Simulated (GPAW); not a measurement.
# A GW run on RbBr (Fm-3m) in GPAW, with inputs changed

A base run on RbBr (Fm-3m), then changed inputs.

Program: GPAW 26.7.0. Level of theory: PBE and many-body steps on it, plane waves. Results are calculated unless marked as measured.

The database entry behind the starting cell differs from later determinations by our own check (about 0.5 % short), so it need not match the best structure at ambient conditions.

**1. Starting point**

Symmetry: Fm-3m, No. 225, cubic system. The conventional cell has a = 6.854 Å, b = 6.854 Å, c = 6.854 Å, α = 90.00°, β = 90.00°, γ = 90.00°. Nearest to Rb lie 6 Br at 3.43 Å. Br has 6 Rb at 3.43 Å nearest. Farther neighbours and most contacts between anions are not listed.

Structure file:

```cif
data_structure
_symmetry_space_group_name_H-M 'P 1'
_symmetry_Int_Tables_number 1
_cell_length_a 4.8465
_cell_length_b 4.8465
_cell_length_c 4.8465
_cell_angle_alpha 60.000
_cell_angle_beta 60.000
_cell_angle_gamma 60.000
_cell_volume 80.50
loop_
_atom_site_label
_atom_site_type_symbol
_atom_site_fract_x
_atom_site_fract_y
_atom_site_fract_z
_atom_site_occupancy
Rb1 Rb 0.00000 0.00000 0.00000 1
Br2 Br 0.50000 0.50000 0.50000 1
```

The cell and positions come from the Crystallography Open Database and are kept as given unless a step says otherwise.

**2. Base**

This step: GPAW 26.7.0; G0W0 on PBE, plane waves, PAW.

Now the one-shot GW correction: screening in the RPA, then the self-energy of the levels asked for.

run.py

```python
import json
import numpy as np
from gpaw.mpi import world
from gpaw.response.g0w0 import G0W0

gw = G0W0('full.gpw',
    filename='gw',
    kpts=[0],
    bands=(6, 10),
    ecut=80,
    nbands=130,
    integrate_gamma='WS',
    ppa=True)
gw.calculate()
res = {mode: {k: v for k, v in r.items() if k != 'sigma_eskwn'}
       for mode, r in gw.all_results.items()}

if world.rank == 0:
    with open('result.json', 'w') as f:
        json.dump(res, f, default=lambda x: x.tolist())
```

On the command line:

```console
> mpirun -n 4 gpaw python run.py
```

Numbers of over 12 decimals in the logs are rounded to 6 here.

The program printed:

```text
Using integrator: PointIntegrator
FrequencyGridDescriptor(from 0.000+0.000j to 0.000+27.211j eV, 2 points)
Nonperiodic BCs:  [False False False]
Using integrator: PointIntegrator
FrequencyGridDescriptor(from 0.000+0.000j to 0.000+27.211j eV, 2 points)
Nonperiodic BCs:  [False False False]
  ___  _ _ _
 |   || | | |
 | | || | | |
 |__ ||_____|
 |___|

BZ k-points: Symmetries present (total): 48

  [... matrices ...]
64 k-points: 4 x 4 x 4 Monkhorst-Pack grid + [1/8,1/8,1/8]
8 k-points in the irreducible part of the Brillouin zone
       k-points in crystal coordinates                weights
   0:     0.00000000    0.00000000    0.00000000          1/64
   1:     0.25000000    0.25000000    0.00000000          6/64
   2:     0.25000000    0.25000000    0.25000000          8/64
   3:     0.50000000    0.25000000   -0.25000000          6/64
   4:     0.50000000    0.25000000    0.25000000         12/64
   5:     0.50000000    0.50000000    0.00000000          3/64
   6:     0.50000000    0.50000000    0.25000000         24/64
   7:     0.50000000    0.50000000    0.50000000          4/64

Distributing spins, k-points and bands (1 x 1 x 4) over 4 processes
Number of blocks: 1

Quasi particle states:
k-points (IBZ indices): [0]
Band range: (6, 10)
  [... matrices ...]
Computational parameters:
Plane wave cut-off: 80 eV
Number of bands: 130
Coulomb cutoff: None
Broadening: 0.1 eV

fxc modes: GW
Kernel: RPA
Using Godby-Needs plasmon-pole approximation:
  Fitting energy: i*E0, E0 = 1.000 Hartree
Summing all q:

Calculating screened Coulomb potential
No Coulomb truncation
FrequencyGridDescriptor(from 0.000+0.000j to 0.000+27.211j eV, 2 points)
Removing empty qpoint cache files...

Calculating chi0 body with:
    Ground state adapter containing:
    Number of spins: 1
    Number of kpoints: 64
    Number of irreducible kpoints: 8
    Number of completely occupied states: 8
    Number of partially occupied states: 8
    Occupied states memory: 1.6875 M / cpu

    Linear response parametrization:
    q_c: [0.0, 0.0, 0.0]
    Number of frequency points: 2
    Planewave cutoff: 80.0
    Number of bands: 130
    Number of planewaves: 137
    Broadening (eta): 1e-06
    comm.size: 4
    kncomm.size: 4
    blockcomm.size: 1

    Memory estimate of potentially large arrays:
        chi0_wGG: 0.572784 M / cpu
Integrating chi0 body.

Symmetries of q_c:
    Direct symmetries (Uq -> q): 48
    Indirect symmetries (TUq -> q): 0
In total 48 allowed symmetries.

  [... matrices ...]
8 groups of equivalent kpoints. 87.5% reduction.

Integral kind: response function
Integrating chi0 head and wings.

Symmetries of q_c:
    Direct symmetries (Uq -> q): 48
    Indirect symmetries (TUq -> q): 0
In total 48 allowed symmetries.

  [... matrices ...]
8 groups of equivalent kpoints. 87.5% reduction.

Integral kind: response function wings

Calculating chi0 body with:
    Ground state adapter containing:
    Number of spins: 1
    Number of kpoints: 64
    Number of irreducible kpoints: 8
    Number of completely occupied states: 8
    Number of partially occupied states: 8
    Occupied states memory: 1.6875 M / cpu

    Linear response parametrization:
    q_c: [0.25, 0.25, 0.0]
[... the further q-points ...]

Results:
f:      Occupation numbers
eps:     KS-eigenvalues [eV]
vxc:     KS vxc [eV]
exx:     Exact exchange [eV]
sigma:   Self-energies [eV]
dsigma:  Self-energy derivatives
Z:       Renormalization factors
qp:      QP-energies [eV]

k-point 0 (0): (0.000, 0.000, 0.000)                GW
band       f     eps     vxc     exx   sigma  dsigma       Z      qp
                                                                   GW
   6   1.000  -0.082 -15.451 -19.335   1.813  -0.215   0.823  -1.787
   7   1.000  -0.082 -15.451 -19.335   1.813  -0.215   0.823  -1.787
   8   0.000   4.286  -7.670  -4.190  -2.800  -0.142   0.876   4.881
   9   0.000   7.203  -7.950  -3.803  -2.903  -0.145   0.873   8.289
```

Wall time 27 s (4 MPI ranks of Arm Neoverse V1, shared host); peak memory 1.1 GiB; 1.8 min of CPU time.

This step gave:

| Property | Result |
| --- | --- |
| G0W0 gap on the points computed | 6.668 eV |
| least direct G0W0 gap on the computed points | 6.668 eV |
| Z at the valence top | 0.8228 |
| Z at the conduction bottom | 0.8760 |
| starting gap on the mesh | 4.368 eV |
| k of the valence top | 0, 0, 0 |
| k of the conduction bottom | 0, 0, 0 |

The gap on the mesh goes from 4.37 eV to 6.67 eV, a correction of +2.30 eV.

**3. Low response cutoff**

run.py, as its differences from that of step 2:

```diff
@@ -9,3 +9,3 @@
     bands=(6, 10),
-    ecut=80,
+    ecut=30,
     nbands=130,
```

On the command line:

```console
> mpirun -n 4 gpaw python run.py
```

The program printed:

```text
Using integrator: PointIntegrator
FrequencyGridDescriptor(from 0.000+0.000j to 0.000+27.211j eV, 2 points)
Nonperiodic BCs:  [False False False]
Using integrator: PointIntegrator
FrequencyGridDescriptor(from 0.000+0.000j to 0.000+27.211j eV, 2 points)
Nonperiodic BCs:  [False False False]
  ___  _ _ _
 |   || | | |
 | | || | | |
 |__ ||_____|
 |___|

BZ k-points: Symmetries present (total): 48

  [... matrices ...]
64 k-points: 4 x 4 x 4 Monkhorst-Pack grid + [1/8,1/8,1/8]
8 k-points in the irreducible part of the Brillouin zone
       k-points in crystal coordinates                weights
   0:     0.00000000    0.00000000    0.00000000          1/64
   1:     0.25000000    0.25000000    0.00000000          6/64
   2:     0.25000000    0.25000000    0.25000000          8/64
[...]
6:     0.50000000    0.50000000    0.25000000         24/64
   7:     0.50000000    0.50000000    0.50000000          4/64

Distributing spins, k-points and bands (1 x 1 x 4) over 4 processes
Number of blocks: 1

Quasi particle states:
k-points (IBZ indices): [0]
Band range: (6, 10)
  [... matrices ...]
Computational parameters:
Plane wave cut-off: 30 eV
Number of bands: 130
Coulomb cutoff: None
Broadening: 0.1 eV

fxc modes: GW
Kernel: RPA
Using Godby-Needs plasmon-pole approximation:
  Fitting energy: i*E0, E0 = 1.000 Hartree
Summing all q:

Calculating screened Coulomb potential
No Coulomb truncation
FrequencyGridDescriptor(from 0.000+0.000j to 0.000+27.211j eV, 2 points)
Removing empty qpoint cache files...

Calculating chi0 body with:
    Ground state adapter containing:
    Number of spins: 1
    Number of kpoints: 64
    Number of irreducible kpoints: 8
    Number of completely occupied states: 8
    Number of partially occupied states: 8
    Occupied states memory: 1.6875 M / cpu

    Linear response parametrization:
    q_c: [0.0, 0.0, 0.0]
    Number of frequency points: 2
    Planewave cutoff: 30.0
    Number of bands: 130
    Number of planewaves: 27
    Broadening (eta): 1e-06
    comm.size: 4
    kncomm.size: 4
    blockcomm.size: 1

    Memory estimate of potentially large arrays:
        chi0_wGG: 0.022247 M / cpu
Integrating chi0 body.

Symmetries of q_c:
    Direct symmetries (Uq -> q): 48
    Indirect symmetries (TUq -> q): 0
In total 48 allowed symmetries.

  [... matrices ...]
8 groups of equivalent kpoints. 87.5% reduction.

Integral kind: response function
Integrating chi0 head and wings.

Symmetries of q_c:
    Direct symmetries (Uq -> q): 48
    Indirect symmetries (TUq -> q): 0
In total 48 allowed symmetries.

  [... matrices ...]
8 groups of equivalent kpoints. 87.5% reduction.

Integral kind: response function wings

Calculating chi0 body with:
    Ground state adapter containing:
    Number of spins: 1
    Number of kpoints: 64
    Number of irreducible kpoints: 8
    Number of completely occupied states: 8
    Number of partially occupied states: 8
    Occupied states memory: 1.6875 M / cpu

    Linear response parametrization:
[... the further q-points ...]

Results:
f:      Occupation numbers
eps:     KS-eigenvalues [eV]
vxc:     KS vxc [eV]
exx:     Exact exchange [eV]
sigma:   Self-energies [eV]
dsigma:  Self-energy derivatives
Z:       Renormalization factors
qp:      QP-energies [eV]

k-point 0 (0): (0.000, 0.000, 0.000)                GW
band       f     eps     vxc     exx   sigma  dsigma       Z      qp
                                                                   GW
   6   1.000  -0.082 -15.451 -19.335   2.085  -0.208   0.828  -1.573
   7   1.000  -0.082 -15.451 -19.335   2.085  -0.208   0.828  -1.573
   8   0.000   4.286  -7.670  -4.190  -2.908  -0.141   0.876   4.787
   9   0.000   7.203  -7.950  -3.803  -2.960  -0.145   0.874   8.239
```

Wall time 22 s (4 MPI ranks); peak memory 1.1 GiB; 89 s of CPU time.

Numbers from this step:

* G0W0 gap on the points computed: 6.360 eV
* least direct G0W0 gap on the computed points: 6.360 eV
* Z at the valence top: 0.8280
* Z at the conduction bottom: 0.8761
* starting gap on the mesh: 4.368 eV
* k of the valence top: 0, 0, 0
* k of the conduction bottom: 0, 0, 0

**4. Wider window of levels**

run.py, as its differences from that of step 3:

```diff
@@ -8,4 +8,4 @@
     kpts=[0],
-    bands=(6, 10),
-    ecut=30,
+    bands=(2, 12),
+    ecut=80,
     nbands=130,
```

On the command line:

```console
> mpirun -n 4 gpaw python run.py
```

The program printed:

```text
Using integrator: PointIntegrator
FrequencyGridDescriptor(from 0.000+0.000j to 0.000+27.211j eV, 2 points)
Nonperiodic BCs:  [False False False]
Using integrator: PointIntegrator
FrequencyGridDescriptor(from 0.000+0.000j to 0.000+27.211j eV, 2 points)
Nonperiodic BCs:  [False False False]
  ___  _ _ _
 |   || | | |
 | | || | | |
 |__ ||_____|
 |___|

BZ k-points: Symmetries present (total): 48

  [... matrices ...]
64 k-points: 4 x 4 x 4 Monkhorst-Pack grid + [1/8,1/8,1/8]
8 k-points in the irreducible part of the Brillouin zone
[...]
sigma:   Self-energies [eV]
dsigma:  Self-energy derivatives
Z:       Renormalization factors
qp:      QP-energies [eV]

k-point 0 (0): (0.000, 0.000, 0.000)                GW
band       f     eps     vxc     exx   sigma  dsigma       Z      qp
                                                                   GW
   2   1.000  -8.578 -19.041 -24.760   2.640  -0.165   0.858 -11.222
   3   1.000  -8.578 -19.041 -24.760   2.640  -0.165   0.858 -11.222
   4   1.000  -8.578 -19.041 -24.760   2.640  -0.165   0.858 -11.222
[...]
10   0.000   7.203  -7.950  -3.803  -2.903  -0.145   0.873   8.289
  11   0.000   7.203  -7.950  -3.803  -2.903  -0.145   0.873   8.289
```

Run time: 36 s. Hardware: 4 MPI ranks; peak memory 1.1 GiB.

This step gave:

| Quantity | Value |
| --- | --- |
| G0W0 gap on the points computed | 6.668 eV |
| least direct G0W0 gap on the computed points | 6.668 eV |
| starting gap on the mesh | 4.368 eV |
| k of the valence top | 0, 0, 0 |
| k of the conduction bottom | 0, 0, 0 |

Against G0W0 in GPAW (4×4×4 mesh, 130 bands, screening to 80 eV, Godby-Needs plasmon pole), the gap moves by +0.000 eV.

**5. Fewer bands**

run.py, as its differences from that of step 4:

```diff
@@ -8,5 +8,5 @@
     kpts=[0],
-    bands=(2, 12),
+    bands=(6, 10),
     ecut=80,
-    nbands=130,
+    nbands=28,
     integrate_gamma='WS',
```

On the command line:

```console
> mpirun -n 4 gpaw python run.py
```

The program printed:

```text
Using integrator: PointIntegrator
FrequencyGridDescriptor(from 0.000+0.000j to 0.000+27.211j eV, 2 points)
Nonperiodic BCs:  [False False False]
Using integrator: PointIntegrator
FrequencyGridDescriptor(from 0.000+0.000j to 0.000+27.211j eV, 2 points)
Nonperiodic BCs:  [False False False]
  ___  _ _ _
 |   || | | |
 | | || | | |
 |__ ||_____|
 |___|

BZ k-points: Symmetries present (total): 48

  [... matrices ...]
64 k-points: 4 x 4 x 4 Monkhorst-Pack grid + [1/8,1/8,1/8]
8 k-points in the irreducible part of the Brillouin zone
       k-points in crystal coordinates                weights
   0:     0.00000000    0.00000000    0.00000000          1/64
   1:     0.25000000    0.25000000    0.00000000          6/64
   2:     0.25000000    0.25000000    0.25000000          8/64
[...]
6:     0.50000000    0.50000000    0.25000000         24/64
   7:     0.50000000    0.50000000    0.50000000          4/64

Distributing spins, k-points and bands (1 x 1 x 4) over 4 processes
Number of blocks: 1

Quasi particle states:
k-points (IBZ indices): [0]
Band range: (6, 10)
  [... matrices ...]
Computational parameters:
Plane wave cut-off: 80 eV
Number of bands: 28
Coulomb cutoff: None
Broadening: 0.1 eV

fxc modes: GW
Kernel: RPA
Using Godby-Needs plasmon-pole approximation:
  Fitting energy: i*E0, E0 = 1.000 Hartree
Summing all q:

Calculating screened Coulomb potential
No Coulomb truncation
FrequencyGridDescriptor(from 0.000+0.000j to 0.000+27.211j eV, 2 points)
Removing empty qpoint cache files...

Calculating chi0 body with:
    Ground state adapter containing:
    Number of spins: 1
    Number of kpoints: 64
    Number of irreducible kpoints: 8
    Number of completely occupied states: 8
    Number of partially occupied states: 8
    Occupied states memory: 1.6875 M / cpu

    Linear response parametrization:
    q_c: [0.0, 0.0, 0.0]
    Number of frequency points: 2
    Planewave cutoff: 80.0
    Number of bands: 28
    Number of planewaves: 137
    Broadening (eta): 1e-06
    comm.size: 4
    kncomm.size: 4
    blockcomm.size: 1

    Memory estimate of potentially large arrays:
        chi0_wGG: 0.572784 M / cpu
Integrating chi0 body.

Symmetries of q_c:
    Direct symmetries (Uq -> q): 48
    Indirect symmetries (TUq -> q): 0
In total 48 allowed symmetries.

  [... matrices ...]
8 groups of equivalent kpoints. 87.5% reduction.

Integral kind: response function
Integrating chi0 head and wings.

Symmetries of q_c:
    Direct symmetries (Uq -> q): 48
    Indirect symmetries (TUq -> q): 0
In total 48 allowed symmetries.

  [... matrices ...]
8 groups of equivalent kpoints. 87.5% reduction.

Integral kind: response function wings

Calculating chi0 body with:
    Ground state adapter containing:
    Number of spins: 1
    Number of kpoints: 64
    Number of irreducible kpoints: 8
    Number of completely occupied states: 8
    Number of partially occupied states: 8
    Occupied states memory: 1.6875 M / cpu

    Linear response parametrization:
[... the further q-points ...]

Results:
f:      Occupation numbers
eps:     KS-eigenvalues [eV]
vxc:     KS vxc [eV]
exx:     Exact exchange [eV]
sigma:   Self-energies [eV]
dsigma:  Self-energy derivatives
Z:       Renormalization factors
qp:      QP-energies [eV]

k-point 0 (0): (0.000, 0.000, 0.000)                GW
band       f     eps     vxc     exx   sigma  dsigma       Z      qp
                                                                   GW
   6   1.000  -0.082 -15.451 -19.335   2.467  -0.216   0.822  -1.248
   7   1.000  -0.082 -15.451 -19.335   2.467  -0.216   0.822  -1.248
   8   0.000   4.286  -7.670  -4.190  -2.354  -0.134   0.882   5.279
   9   0.000   7.203  -7.950  -3.803  -2.221  -0.134   0.881   8.900
```

Elapsed: 10 s, on 4 MPI ranks; peak memory 0.93 GiB; 40 s of CPU time.

This step gave:

| Item | Value |
| --- | --- |
| G0W0 gap on the points computed | 6.527 eV |
| least direct G0W0 gap on the computed points | 6.527 eV |
| Z at the valence top | 0.8222 |
| Z at the conduction bottom | 0.8817 |
| starting gap on the mesh | 4.368 eV |
| k of the valence top | 0, 0, 0 |
| k of the conduction bottom | 0, 0, 0 |

**6. Fit frequency of the plasmon pole**

run.py, as its differences from that of step 5:

```diff
@@ -10,5 +10,6 @@
     ecut=80,
-    nbands=28,
+    nbands=130,
     integrate_gamma='WS',
-    ppa=True)
+    ppa=True,
+    E0=5.0)
 gw.calculate()
```

On the command line:

```console
> mpirun -n 4 gpaw python run.py
```

The program printed:

```text
Using integrator: PointIntegrator
FrequencyGridDescriptor(from 0.000+0.000j to 0.000+5.000j eV, 2 points)
Nonperiodic BCs:  [False False False]
Using integrator: PointIntegrator
FrequencyGridDescriptor(from 0.000+0.000j to 0.000+5.000j eV, 2 points)
Nonperiodic BCs:  [False False False]
  ___  _ _ _
 |   || | | |
 | | || | | |
 |__ ||_____|
 |___|

BZ k-points: Symmetries present (total): 48

  [... matrices ...]
64 k-points: 4 x 4 x 4 Monkhorst-Pack grid + [1/8,1/8,1/8]
8 k-points in the irreducible part of the Brillouin zone
[...]
Results:
f:      Occupation numbers
eps:     KS-eigenvalues [eV]
vxc:     KS vxc [eV]
exx:     Exact exchange [eV]
sigma:   Self-energies [eV]
dsigma:  Self-energy derivatives
Z:       Renormalization factors
qp:      QP-energies [eV]

k-point 0 (0): (0.000, 0.000, 0.000)                GW
band       f     eps     vxc     exx   sigma  dsigma       Z      qp
                                                                   GW
   6   1.000  -0.082 -15.451 -19.335   1.917  -0.251   0.800  -1.656
   7   1.000  -0.082 -15.451 -19.335   1.917  -0.251   0.800  -1.656
   8   0.000   4.286  -7.670  -4.190  -2.652  -0.174   0.852   4.991
   9   0.000   7.203  -7.950  -3.803  -2.774  -0.181   0.847   8.365
```

Run time: 28 s. Hardware: 4 MPI ranks; peak memory 1.1 GiB; 1.8 min of CPU time.

This step gave:

| Item | Value |
| --- | --- |
| G0W0 gap on the points computed | 6.647 eV |
| least direct G0W0 gap on the computed points | 6.647 eV |
| starting gap on the mesh | 4.368 eV |
| k of the valence top | 0, 0, 0 |
| k of the conduction bottom | 0, 0, 0 |

Against G0W0 in GPAW (4×4×4 mesh, 130 bands, screening to 80 eV, Godby-Needs plasmon pole), the gap moves by −0.022 eV.

(Continued in part 2 of 2.)

[Paths, hosts, dates, memory and timing lines, banners, echoed tables and standing remarks are left out of the program output.]

[Logs are printed without paths, hosts, clocks, repeated set-up lines and the standing remarks that a program may print on its own settings, such as how far it seeks lower states.]

[Runs of the session that timed out or met a known fault of the program may be left out.]

[Hosts, paths, dates, database ids (printed as entryN), source tags and the programs' standing remarks are cut or masked in the printed files.]
